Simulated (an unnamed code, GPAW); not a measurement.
**Polarisability and absorbance of two-dimensional MgH2O2**

Wanted: the polarisability per area and the absorbance of a MgH2O2 sheet. The cell is first relaxed with the unnamed code.

Calculated with GPAW 26.7.0; DFT, LDA, plane-wave PAW (GPAW data sets), scalar-relativistic, RPA, optical limit.

### 1. Set-up

The cell holds 5 atoms: 1 Mg, 2 O and 2 H. Its edges and angles: a = 3.148 Å, b = 3.148 Å, c = 31.754 Å, α = 90.0°, β = 90.0°, γ = 60.0°. It derives from MgH2O2. One layer cut from layered MgH2O2. Vacuum lies along c. The height across the vacuum is the one that the program set for its solve, not the one typed.

### 2. Relaxation

Spectra hang on bond lengths, so the cell is first brought to its minimum.

This step: DFT, LDA, plane-wave PAW, default files, scalar-relativistic, relaxation (unnamed code).

input.yaml

```yaml
crystal:
  lattice:
    - [3.1479999995, 3.0e-10, 0.0]
    - [1.574, 2.7262479706, 0.0]
    - [0.0, 0.0, 19.9770838]
  atoms:
    - { symbol: Mg, position: [0.3333333333, 0.3333333333, 0.5] }
    - { symbol: O, position: [3.33333e-05, 3.33333e-05, 0.55231831] }
    - { symbol: O, position: [0.6666333333, 0.6666333333, 0.44768169] }
    - { symbol: H, position: [0.9717333333, 0.9717333333, 0.59954115] }
    - { symbol: H, position: [0.6949333333, 0.6949333333, 0.40045885] }
  periodic: [true, true, false]
kpoints:
  mp_grid: { grid: [8, 8, 1] }
scf:
  occupations: { method: fermi_dirac, width: 0.05 }
hamiltonian:
  xc: lda
output:
  forces: true
  stress: true
relax:
  f_tol: 0.02
  max_steps: 50
  cell: {}
```

Started as:

```console
> dft run input.yaml --threads 1 --pin off --max-ram 4096MiB --backend cpu --events-out ev --progress --plain --runs-dir out
```

Numbers of over 12 decimals in the logs are rounded to 6 here.

The log of the run:

```text
Warning: crystal.periodic: the lattice vector that does not repeat stood 0.000° off the slab's normal, 19.977 Å along it as the deck builds it. The run solves the slab on a vector along the normal, 31.754 Å long, with every atom where it was (on the deck's vector they left 16.00 Å outside them, and the widest stretch free of ions among them is 1.05 Å). A fractional position that the run reports is one of the run's ce [...]
crystal.periodic: the lattice vector that does not repeat stood 0.000° off the slab's normal, 19.977 Å along it as the deck builds it. The run solves the slab on a vector along the normal, 31.754 Å long, with every atom where it was (on the deck's vector they left 16.00 Å outside them, and the widest stretch free of ions among them is 1.05 Å). A fractional position that the run reports is one of the run's cell, which [...]
Engine: dft, x86_64-unknown-linux-gnu
Pseudopotentials: kind: paw
Pseudopotential: Mg, paw, valence charge 10, recommended cutoff 420 eV (normal), Mg.paw
Pseudopotential: O, paw, valence charge 6, recommended cutoff 420 eV (normal), O.paw
Pseudopotential: H, paw, valence charge 1, recommended cutoff 420 eV (normal), H.paw
Functional definition: SPW92
  exchange = slater_x
  correlation = pw_c
Crystal: 5 atoms, lattice volume = 272.522 Å³
Basis set: ecut = 420 eV, 5279 PW (Γ)
Bands: 17, of which v1, the nominal top of the filled ones, is band 12 counted from 1 (11 counted from 0)
Symmetry: 4 space group operations
Space group: C2/m (ITA 12), of the structure as read, at distance tolerance 6.5e-5 Å
k-points: 21 of 64
Non-local potential: Mg, projectors of the file, l = 0: 3, l = 1: 2, l = 2: 1
Non-local potential: O, projectors of the file, l = 0: 2, l = 1: 2, l = 2: 1
Non-local potential: H, projectors of the file, l = 0: 2, l = 1: 1
PAW form: soft (Blöchl's): semilocal exchange-correlation on the pseudo side does not see the compensation charge
PAW frozen core: Mg, regenerated for the run's functional, and the local potential with it (the file was generated under x = pbe(κ = 0.804, μ = 0.219515), c = pbe(β = 0.066725))
PAW frozen core: O, regenerated for the run's functional, and the local potential with it (the file was generated under x = pbe(κ = 0.804, μ = 0.219515), c = pbe(β = 0.066725))
PAW one-centre angular grid: Mg, 110 points (default); XC on 64 Gauss nodes
PAW one-centre angular grid: O, 110 points (default); XC on 64 Gauss nodes
PAW one-centre angular grid: H, 110 points (default); XC on 64 Gauss nodes
Initial density: superposition of atomic densities (neutral atoms: chi_scale 0, normalization atom), corrected by the library's trained network
Initial wavefunctions: pseudopotential atomic-orbital guess
Functional: x = slater, c = lda
SCF iter   1: F=—  HF=-3046.957646 eV  |F-HF|=—  |Δ(HF+E_count)|=         —  Δρ=4.91e-3  dr2=5.91e-2  ethr=1.77e-3  ⟨swp⟩=7.5  Hψ=2213  notcnv=0
preconditioner: auto → Resta (q_TF=auto, 1.820 Å⁻¹)  ε∞=1.5  [insulator: Δε(μ)=3.322 eV  Ē_g=13.377 eV  σ=0.050 eV  W_gap=1.00  n_scr=18 (ndim 8)  ℏωp=9.0 eV  f_vac=0.813  D(μ)=0.00/eV (n_scr^D=0)  ε∞_Penn≈1.5  vacuum switching on, ρ_ref=1.3e-2 e/Å³]
SCF iter   2: F=—  HF=-3046.938143 eV  |F-HF|=—  |Δ(HF+E_count)|=   1.95e-2  Δρ=1.89e-3  dr2=5.82e-3  ethr=2.46e-4  ⟨swp⟩=2.6  Hψ=795  notcnv=0  defer=21
SCF iter   3: F=—  HF=-3046.937132 eV  |F-HF|=—  |Δ(HF+E_count)|=   1.01e-3  Δρ=7.32e-4  dr2=1.58e-3  ethr=2.42e-5  ⟨swp⟩=2.7  Hψ=728  notcnv=0  defer=21
SCF iter   4: F=—  HF=-3046.937038 eV  |F-HF|=—  |Δ(HF+E_count)|=   9.35e-5  Δρ=1.89e-4  dr2=6.72e-5  ethr=6.57e-6  ⟨swp⟩=2.0  Hψ=520  notcnv=0  defer=21
SCF iter   5: F=—  HF=-3046.937085 eV  |F-HF|=—  |Δ(HF+E_count)|=   4.65e-5  Δρ=2.41e-5  dr2=1.99e-6  ethr=2.80e-7  ⟨swp⟩=2.1  Hψ=549  notcnv=0  defer=21
SCF iter   6: F=-3046.937087 eV  HF=-3046.937087 eV  |F-HF|=1.08e-7  |Δ(HF+E_count)|=   2.54e-6  Δρ=6.82e-6  dr2=9.80e-8  ethr=4.17e-10  ⟨swp⟩=4.2  Hψ=1574  notcnv=0
SCF 1 converged in 6 iterations: F = -3046.937087 eV  dr2 = 9.80e-8
  greatest PAW one-centre occupation: 1.000 electrons in one spin orbital (limit 2), on the Mg atom at site 0 (counted from 0), in its partial waves of l = 1
relax step   1: F+E_penalty+E_count = -3046.93708733 eV  Δ(F+E_penalty+E_count) = +0.000e0 eV  max|allowed force component| = 9.189e-1 eV/Å  Δτ_max = 0.0000 Å  P = -2.349 N/m  Ω = 272.522 Å³  fix = [c, alpha, beta]  reactions: c -0.000 N/m; alpha +0.000, beta +0.000 N/m/rad  (6 SCF iters, dr2 threshold 1.00e-7 eV, accepted)
Crystal: 5 atoms, lattice volume = 269.998 Å³
Basis set: ecut = 420 eV, 5247 PW (Γ)
Initial density: handed on by an earlier stage of this run
Initial wavefunctions: those handed on with the density
iter 1 solved again at ethr=6.84e-5 eV; its pass at ethr=3.10e-3 eV (dr2=1.64e-2 eV) is discarded
SCF iter   1: F=—  HF=-3046.974735 eV  |F-HF|=—  |Δ(HF+E_count)|=         —  Δρ=2.82e-3  dr2=1.68e-2  ethr=6.84e-5  ⟨swp⟩=1.6  Hψ=2023  notcnv=0
preconditioner: auto → Resta (q_TF=auto, 1.823 Å⁻¹)  ε∞=1.5  [insulator: Δε(μ)=3.455 eV  Ē_g=13.409 eV  σ=0.050 eV  W_gap=1.00  n_scr=18 (ndim 8)  ℏωp=9.0 eV  f_vac=0.814  D(μ)=0.00/eV (n_scr^D=0)  ε∞_Penn≈1.5  vacuum switching on, ρ_ref=1.3e-2 e/Å³]
SCF iter   2: F=—  HF=-3046.969777 eV  |F-HF|=—  |Δ(HF+E_count)|=   4.96e-3  Δρ=1.19e-3  dr2=1.13e-3  ethr=6.84e-5  ⟨swp⟩=2.1  Hψ=568  notcnv=0
SCF iter   3: F=—  HF=-3046.969739 eV  |F-HF|=—  |Δ(HF+E_count)|=   3.85e-5  Δρ=5.62e-4  dr2=3.05e-4  ethr=4.69e-6  ⟨swp⟩=2.1  Hψ=524  notcnv=0
SCF iter   4: F=—  HF=-3046.969734 eV  |F-HF|=—  |Δ(HF+E_count)|=   5.36e-6  Δρ=2.20e-4  dr2=3.46e-5  ethr=1.27e-6  ⟨swp⟩=2.1  Hψ=507  notcnv=0
SCF iter   5: F=-3046.969744 eV  HF=-3046.969744 eV  |F-HF|=3.31e-7  |Δ(HF+E_count)|=   1.03e-5  Δρ=2.16e-5  dr2=4.78e-7  ethr=2.08e-9  ⟨swp⟩=4.8  Hψ=1634  notcnv=0
SCF 2 converged in 5 iterations: F = -3046.969744 eV  dr2 = 4.78e-7
relax step   2: F+E_penalty+E_count = -3046.96974420 eV  Δ(F+E_penalty+E_count) = -3.266e-2 eV  max|allowed force component| = 2.925e-1 eV/Å  Δτ_max = 0.0302 Å  P = -1.490 N/m  Ω = 269.998 Å³  energy of the carried Pulay correction = +2.525e-3 eV  fix = [c, alpha, beta]  reactions: c -0.000 N/m; alpha +0.000, beta +0.000 N/m/rad  (5 SCF iters, dr2 threshold 5.00e-7 eV, accepted)
Crystal: 5 atoms, lattice volume = 264.427 Å³
Basis set: ecut = 420 eV, 5115 PW (Γ)
iter 1 solved again at ethr=7.42e-5 eV; its pass at ethr=3.10e-3 eV (dr2=1.78e-2 eV) is discarded
SCF iter   1: F=—  HF=-3046.993480 eV  |F-HF|=—  |Δ(HF+E_count)|=         —  Δρ=3.03e-3  dr2=1.81e-2  ethr=7.42e-5  ⟨swp⟩=2.0  Hψ=2145  notcnv=0
preconditioner: auto → Resta (q_TF=auto, 1.829 Å⁻¹)  ε∞=1.5  [insulator: Δε(μ)=3.381 eV  Ē_g=13.451 eV  σ=0.050 eV  W_gap=1.00  n_scr=18 (ndim 8)  ℏωp=9.1 eV  f_vac=0.812  D(μ)=0.00/eV (n_scr^D=0)  ε∞_Penn≈1.5  vacuum switching on, ρ_ref=1.3e-2 e/Å³]
SCF iter   2: F=—  HF=-3046.989770 eV  |F-HF|=—  |Δ(HF+E_count)|=   3.71e-3  Δρ=1.60e-3  dr2=2.33e-3  ethr=7.42e-5  ⟨swp⟩=2.1  Hψ=575  notcnv=0
SCF iter   3: F=—  HF=-3046.989652 eV  |F-HF|=—  |Δ(HF+E_count)|=   1.19e-4  Δρ=7.20e-4  dr2=5.28e-4  ethr=9.69e-6  ⟨swp⟩=2.0  Hψ=524  notcnv=0
SCF iter   4: F=—  HF=-3046.989696 eV  |F-HF|=—  |Δ(HF+E_count)|=   4.46e-5  Δρ=1.84e-4  dr2=3.01e-5  ethr=2.20e-6  ⟨swp⟩=2.0  Hψ=486  notcnv=0
SCF iter   5: F=—  HF=-3046.989705 eV  |F-HF|=—  |Δ(HF+E_count)|=   9.06e-6  Δρ=1.80e-5  dr2=5.48e-7  ethr=1.26e-7  ⟨swp⟩=2.0  Hψ=479  notcnv=0
SCF iter   6: F=-3046.989706 eV  HF=-3046.989706 eV  |F-HF|=3.23e-8  |Δ(HF+E_count)|=   2.64e-7  Δρ=3.66e-6  dr2=4.14e-8  ethr=2.08e-9  ⟨swp⟩=5.0  Hψ=1253  notcnv=0
SCF 3 converged in 6 iterations: F = -3046.989706 eV  dr2 = 4.14e-8
relax step   3: F+E_penalty+E_count = -3046.98970557 eV  Δ(F+E_penalty+E_count) = -1.996e-2 eV  max|allowed force component| = 2.073e-1 eV/Å  Δτ_max = 0.0537 Å  P = +0.020 N/m  Ω = 264.427 Å³  energy of the carried Pulay correction = +8.183e-3 eV  fix = [c, alpha, beta]  reactions: c -0.000 N/m; alpha +0.000, beta +0.000 N/m/rad  (6 SCF iters, dr2 threshold 5.00e-7 eV, accepted)
[...]
relax step   4: F+E_penalty+E_count = -3046.99432412 eV  Δ(F+E_penalty+E_count) = -4.619e-3 eV  max|allowed force component| = 8.153e-2 eV/Å  Δτ_max = 0.0496 Å  P = +0.072 N/m  Ω = 263.820 Å³  energy of the carried Pulay correction = +8.805e-3 eV  fix = [c, alpha, beta]  reactions: c +0.000 N/m; alpha +0.000, beta +0.000 N/m/rad  (5 SCF iters, dr2 threshold 5.00e-7 eV, accepted)
[...]
relax step   5: F+E_penalty+E_count = -3046.99467110 eV  Δ(F+E_penalty+E_count) = -3.470e-4 eV  max|allowed force component| = 9.914e-3 eV/Å  Δτ_max = 0.0144 Å  P = +0.020 N/m  Ω = 264.134 Å³  energy of the carried Pulay correction = +8.483e-3 eV  fix = [c, alpha, beta]  reactions: c -0.000 N/m; alpha +0.000, beta +0.000 N/m/rad  (5 SCF iters, dr2 threshold 4.15e-7 eV, accepted)
[...]
relax step   6: F+E_penalty+E_count = -3046.99461734 eV  Δ(F+E_penalty+E_count) = +5.375e-5 eV  max|allowed force component| = 1.770e-3 eV/Å  Δτ_max = 0.0063 Å  P = +0.001 N/m  Ω = 264.284 Å³  energy of the carried Pulay correction = +8.329e-3 eV  fix = [c, alpha, beta]  reactions: c -0.000 N/m; alpha +0.000, beta +0.000 N/m/rad  (5 SCF iters, dr2 threshold 7.74e-9 eV, accepted)
[...]
relax step   7: F+E_penalty+E_count = -3046.98797319 eV  Δ(F+E_penalty+E_count) = +6.644e-3 eV  max|allowed force component| = 1.419e-3 eV/Å  Δτ_max = 0.0000 Å  P = -0.149 N/m  Ω = 264.284 Å³  fix = [c, alpha, beta]  reactions: c -0.000 N/m; alpha +0.000, beta +0.000 N/m/rad  stress off target by 1.56e-1 N/m on what of the cell is left free  SCF on the basis re-selected at this cell (its energy is not comparable with the rows above)  (6 SCF iters)
[...]
relax step   8: F+E_penalty+E_count = -3046.98878205 eV  Δ(F+E_penalty+E_count) = -8.089e-4 eV  max|allowed force component| = 4.225e-4 eV/Å  Δτ_max = 0.0017 Å  P = -0.015 N/m  Ω = 263.596 Å³  energy of the carried Pulay correction = +6.949e-4 eV  fix = [c, alpha, beta]  reactions: c -0.000 N/m; alpha +0.000, beta +0.000 N/m/rad  (5 SCF iters, dr2 threshold 3.10e-8 eV, accepted)
iter 1 solved again at ethr=1.69e-7 eV; its pass at ethr=3.10e-3 eV (dr2=4.05e-5 eV) is discarded
SCF iter   1: F=—  HF=-3046.988084 eV  |F-HF|=—  |Δ(HF+E_count)|=         —  Δρ=1.16e-5  dr2=5.22e-8  ethr=1.69e-7  ⟨swp⟩=4.8  Hψ=3330  notcnv=0
preconditioner: auto → Resta (q_TF=auto, 1.830 Å⁻¹)  ε∞=1.5  [insulator: Δε(μ)=3.251 eV  Ē_g=13.329 eV  σ=0.050 eV  W_gap=1.00  n_scr=18 (ndim 8)  ℏωp=9.1 eV  f_vac=0.813  D(μ)=0.00/eV (n_scr^D=0)  ε∞_Penn≈1.5  vacuum switching on, ρ_ref=1.3e-2 e/Å³]
SCF iter   2: F=—  HF=-3046.988103 eV  |F-HF|=—  |Δ(HF+E_count)|=   1.88e-5  Δρ=5.59e-6  dr2=1.84e-8  ethr=2.18e-10  ⟨swp⟩=3.0  Hψ=738  notcnv=0
SCF iter   3: F=—  HF=-3046.988103 eV  |F-HF|=—  |Δ(HF+E_count)|=   3.07e-9  Δρ=2.55e-6  dr2=3.18e-9  ethr=7.67e-11  ⟨swp⟩=2.0  Hψ=487  notcnv=0
SCF iter   4: F=—  HF=-3046.988103 eV  |F-HF|=—  |Δ(HF+E_count)|=  6.99e-10  Δρ=2.01e-7  dr2=3.72e-11  ethr=1.32e-11  ⟨swp⟩=2.0  Hψ=507  notcnv=0
SCF iter   5: F=-3046.988103 eV  HF=-3046.988103 eV  |F-HF|=2.86e-11  |Δ(HF+E_count)|=  1.55e-11  Δρ=6.20e-8  dr2=4.31e-12  ethr=1.00e-12  ⟨swp⟩=7.0  Hψ=1667  notcnv=0
SCF 9 converged in 5 iterations: F = -3046.988103 eV  dr2 = 4.31e-12
relax step   9: F+E_penalty+E_count = -3046.98810280 eV  Δ(F+E_penalty+E_count) = +6.792e-4 eV  max|allowed force component| = 3.162e-4 eV/Å  Δτ_max = 0.0000 Å  P = -0.021 N/m  Ω = 263.596 Å³  fix = [c, alpha, beta]  reactions: c -0.000 N/m; alpha +0.000, beta +0.000 N/m/rad  stress off target by 2.32e-2 N/m on what of the cell is left free  SCF on the basis re-selected at this cell (its energy is not comparable with the rows above)  (5 SCF iters)
basis re-selected at this cell: Δ(F+E_penalty+E_count) = +6.792e-4 eV, ΔP = -0.007 N/m vs the last step (what re-selecting the basis moved, of the pressure what is left beyond the Pulay correction that the steps carried, after the strain that the cell walked since its last selection, with what the two solves' SCF thresholds leave and, on support functions, any second-order correction that the steps lacked; it is no m [...]
SCF converged after 5 iterations
Free energy (F): -3046.988103 eV
Harris-Foulkes:  -3046.988103 eV  (|F-HF|=2.86e-11)
Internal energy: -3046.988103 eV  (E = F + TS)
E sigma→0 (E₀):  -3046.988103 eV
Fermi energy:    -2.905136 eV
--- Per-component energies (eV) ---
  E_band       = -579.754169
  E_kinetic    = 456.990774
  E_local      = -44984.233746  (includes V_loc(G=0)·N_el)
  E_nonlocal   = 199.580968
  E_hartree    = 22049.793310
  E_xc         = -192.095213
  E_vxc        = -247.848916  (∫ρ·V_xc dr)
  E_paw        = -567.315449  (= ΣΔE_a)
  E_vpaw       = -103.832677  (= ΣTr[D̂ρ^β])
  E_aug_tail   = 0.002748  (compensation charges beyond the density's cutoff)
  E_ewald      = 19989.944183
  E_core_change = 0.344322  (= ΣΔE_core)
  E_smearing   = -0.000000  (= −TS)
  E_closure    = -0.000000  (closes the sum)
  Σ components = -3046.988103   (vs F -3046.988103, Δ=0.00e0)
--- Forces (eV/Å), atoms counted from 1 ---
  atom   1  Mg     0.00000000    -0.00000000     0.00000000
  atom   2  O     -0.00004055    -0.00002341    -0.00024466
  atom   3  O      0.00004055     0.00002341     0.00024466
  atom   4  H      0.00008510     0.00004913    -0.00031622
  atom   5  H     -0.00008510    -0.00004913     0.00031622
  max |Σ_I F_I| component: 1.08e-19 eV/Å
--- 2D stress c σ (N/m, compression-positive) ---
       -0.022266      -0.001640      -0.000000
       -0.001640      -0.020371      -0.000000
       -0.000000      -0.000000      -0.000000
  P = ½ c Tr σ = -0.0213 N/m
--- Relaxed structure (7 steps of the walk, 7 accepted, 2 SCFs on fresh bases) ---
  F+E_penalty+E_count = -3046.98810280 eV   max|allowed force component| = 3.162e-4 eV/Å   (the final SCF, on the basis selected at the relaxed cell)
  cell:  # Å, volume = 263.5965 Å³
    - [3.096081, 0.000101028, 0]
    - [1.548128, 2.681234, 0]
    - [0, 0, 31.754168]
  atoms:
    - { symbol: Mg, position: [0.3333333333, 0.333333, 0.314558] }
    - { symbol: O, position: [7.691121891635265e-6, 7.691121891633881e-6, 0.346652] }
    - { symbol: O, position: [0.666659, 0.666659, 0.282465] }
    - { symbol: H, position: [0.999961, 0.999961, 0.377037] }
    - { symbol: H, position: [0.666705, 0.666705, 0.252080] }
```

The job ended after 20 s (1 thread of AMD EPYC 9R14 (Zen 4), shared host; peak memory 0.5 GiB).

With the open boundary the program solves in a cell lengthened to 31.8 Å along the normal; volumes below are of that cell.

Step by step:

```
step  energy less that of the first step (eV)  largest force component (eV/Å)  volume (Å³)
   1                                   0.0000                          0.9189       272.52
   2                                  -0.0327                          0.2925       270.00
   3                                  -0.0526                          0.2073       264.43
   4                                  -0.0572                          0.0815       263.82
   5                                  -0.0576                          0.0099       264.13
   6                                  -0.0575                          0.0018       264.28
  7*                                  -0.0509                          0.0014       264.28
   8                                  -0.0517                          0.0004       263.60
  9*                                  -0.0510                          0.0003       263.60
```

Relaxation steps marked * repeat the geometry before them on a plane-wave basis chosen anew for their cell, so energy and pressure can jump there.

The run keeps the 4 symmetry operations that it works with, so distortions that break them were not tested.

```
cell as run  before  after  change
      a (Å)   3.148  3.096  -1.6 %
      b (Å)   3.148  3.096  -1.6 %
```

The atoms that moved most (Å, along periodic axes as changes of fractional coordinates times the final cell, across vacuum about the mean position):

```csv
atom,dx,dy,dz,length
H5,-0.131,-0.076,0.005,0.151
H4,0.131,0.076,-0.005,0.151
O3,0.000,0.000,0.026,0.026
O2,0.000,0.000,-0.026,0.026
```

The relaxed structure:

```xyz
5
Lattice="3.0961 0.0001 0.0000 1.5481 2.6812 0.0000 0.0000 0.0000 31.7542" Properties=species:S:1:pos:R:3
Mg    1.5481    0.8938    9.9885
O     0.0000    0.0000   11.0076
O     3.0961    1.7875    8.9695
H     4.6440    2.6812   11.9725
H     3.0963    1.7877    8.0046
```

The relaxation ends with a largest force component of 3.2e-4 eV/Å.

(Continued in part 2 of 2.)

[Machine, clock and banner lines and Python warnings are left out of the logs.]

[Logs are printed without paths, hosts, clocks, repeated set-up lines and the standing remarks that a program may print on its own settings, such as how far it seeks lower states.]

[Hosts, paths, dates, database ids (printed as entryN), source tags and the programs' standing remarks are cut or masked in the printed files.]
